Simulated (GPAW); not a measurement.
# BaO2 (I4/mmm): changed settings of a GW run in GPAW

A base run on BaO2 (I4/mmm), then changed inputs.

Method: LDA and many-body steps on it, plane waves, in GPAW 26.7.0.

Most raw output is cut from this account.

### Step 1. Set-up

Symmetry: I4/mmm, No. 139, tetragonal system. Conventional cell: a = 3.802 Å, b = 3.802 Å, c = 6.779 Å, α = 90.00°, β = 90.00°, γ = 90.00°. Ba has 10 O at 2.65 to 2.79 Å nearest. Nearest to O lie 1 O at 1.48 Å and 5 Ba at 2.65 to 2.79 Å. Farther neighbours and most contacts between anions are not listed.

As a file:

```xyz
3
Lattice="-1.9008 1.9008 3.3893 1.9008 -1.9008 3.3893 1.9008 1.9008 -3.3893" Properties=species:S:1:pos:R:3 pbc="T T T"
Ba    0.0000    0.0000    0.0000
O     0.0000    0.0000    2.6484
O     0.0000    0.0000    4.1302
```

The cell and positions come from the Crystallography Open Database and are kept as given unless a step says otherwise. Spin-orbit coupling is left out unless a step names it.

### Step 2. Base

This step: GPAW 26.7.0; G0W0 on LDA, plane waves, PAW.

Now the one-shot GW correction: screening in the RPA, then the self-energy of the levels asked for.

run.py reads:

```python
import json
import numpy as np
from gpaw.mpi import world
from gpaw.response.g0w0 import G0W0

gw = G0W0('full.gpw',
    filename='gw',
    kpts=[0, 12],
    bands=(9, 13),
    ecut=60,
    nbands=51,
    integrate_gamma='WS',
    ppa=True)
gw.calculate()
res = {mode: {k: v for k, v in r.items() if k != 'sigma_eskwn'}
       for mode, r in gw.all_results.items()}

if world.rank == 0:
    with open('result.json', 'w') as f:
        json.dump(res, f, default=lambda x: x.tolist())
```

Started as:

```bash
mpirun -n 4 gpaw python run.py
```

It took 18 s on 4 MPI ranks of Arm Neoverse V2, shared host; peak memory 1.2 GiB; 72 s of CPU time.

This step gave:

```yaml
g0w0_gap_on_the_points_computed: 3.830 eV
least_direct_g0w0_gap_on_the_computed_points: 3.830 eV
z_at_the_valence_top: 0.7883
z_at_the_conduction_bottom: 0.8638
starting_gap_on_the_mesh: 1.972 eV
k_of_the_valence_top: 0.5, 0.5, 0.5
k_of_the_conduction_bottom: 0.5, 0.5, 0.5
```

The gap on the mesh goes from 1.97 eV to 3.83 eV, a correction of +1.86 eV.

### Step 3. Fit frequency of the plasmon pole

Changes to run.py since step 2:

```diff
@@ -9,6 +9,7 @@
     bands=(9, 13),
-    ecut=60,
-    nbands=51,
+    ecut=80,
+    nbands=79,
     integrate_gamma='WS',
-    ppa=True)
+    ppa=True,
+    E0=15.0)
 gw.calculate()
```

Started as:

```bash
mpirun -n 4 gpaw python run.py
```

Run time: 26 s. Hardware: 4 MPI ranks; peak memory 1.2 GiB.

Numbers from this step:

| Quantity | Value |
| --- | --- |
| G0W0 gap on the points computed | 3.780 eV |
| least direct G0W0 gap on the computed points | 3.780 eV |
| Z at the valence top | 0.7692 |
| Z at the conduction bottom | 0.8520 |
| starting gap on the mesh | 1.972 eV |
| k of the valence top | 0.5, 0.5, 0.5 |
| k of the conduction bottom | 0.5, 0.5, 0.5 |

Against G0W0 in GPAW (4×4×4 mesh, 51 bands, screening to 60 eV, Godby-Needs plasmon pole), the gap moves by −0.050 eV.

### Step 4. Correction for sheets without truncation

Changes to run.py since step 3:

```diff
@@ -11,5 +11,5 @@
     nbands=79,
-    integrate_gamma='WS',
+    integrate_gamma='sphere',
     ppa=True,
-    E0=15.0)
+    q0_correction=True)
 gw.calculate()
```

Started as:

```bash
mpirun -n 4 gpaw python run.py
```

The job ended after 12 s (4 MPI ranks; peak memory 0.57 GiB).

The run stopped with an error after 12 s.

The fault put into this input: correction for sheets without truncation.

### Step 5. The runs together

Times are wall times on 4 MPI ranks of Arm Neoverse V2, shared host, good to a factor of about two.

```
                              run   mesh  bands  screening cutoff (eV)  DFT gap (eV)  gap on the mesh (eV)  direct (eV)  time
                             base  4×4×4     51                     60         1.972                 3.830        3.830  18 s
fit frequency of the plasmon pole  4×4×4     79                     80         1.972                 3.780        3.780  26 s
```

### Step 6. Results

| Item | Value |
| --- | --- |
| base | 3.830 eV |
| fit frequency of the plasmon pole | 3.780 eV |
| known limits | not at the basis limit; no spin-orbit coupling |

What this shows: Fit frequency of the plasmon pole: −0.050 eV against base (keys changed: ecut_chi, nbands and E0; the shift is their joint effect). Bands and cutoff are finite, so the gap is not at the basis limit. The miss can reach some tenths of an eV and take either sign; the mesh is an error of its own. These stock PAW sets were not made for GW. In the G0W0 runs levels were corrected at 2 k points alone, so a gap called «on the mesh» is the least over those, and an edge elsewhere would be missed. The many-body steps are scalar-relativistic: spin-orbit coupling is not in them.

[Paths, hosts, dates, memory and timing lines, banners, echoed tables and standing remarks are left out of the program output.]

[Logs are printed without paths, hosts, clocks, repeated set-up lines and the standing remarks that a program may print on its own settings, such as how far it seeks lower states.]

[Runs of the session that timed out or met a known fault of the program may be left out.]

[Hosts, paths, dates, database ids (printed as entryN), source tags and the programs' standing remarks are cut or masked in the printed files.]
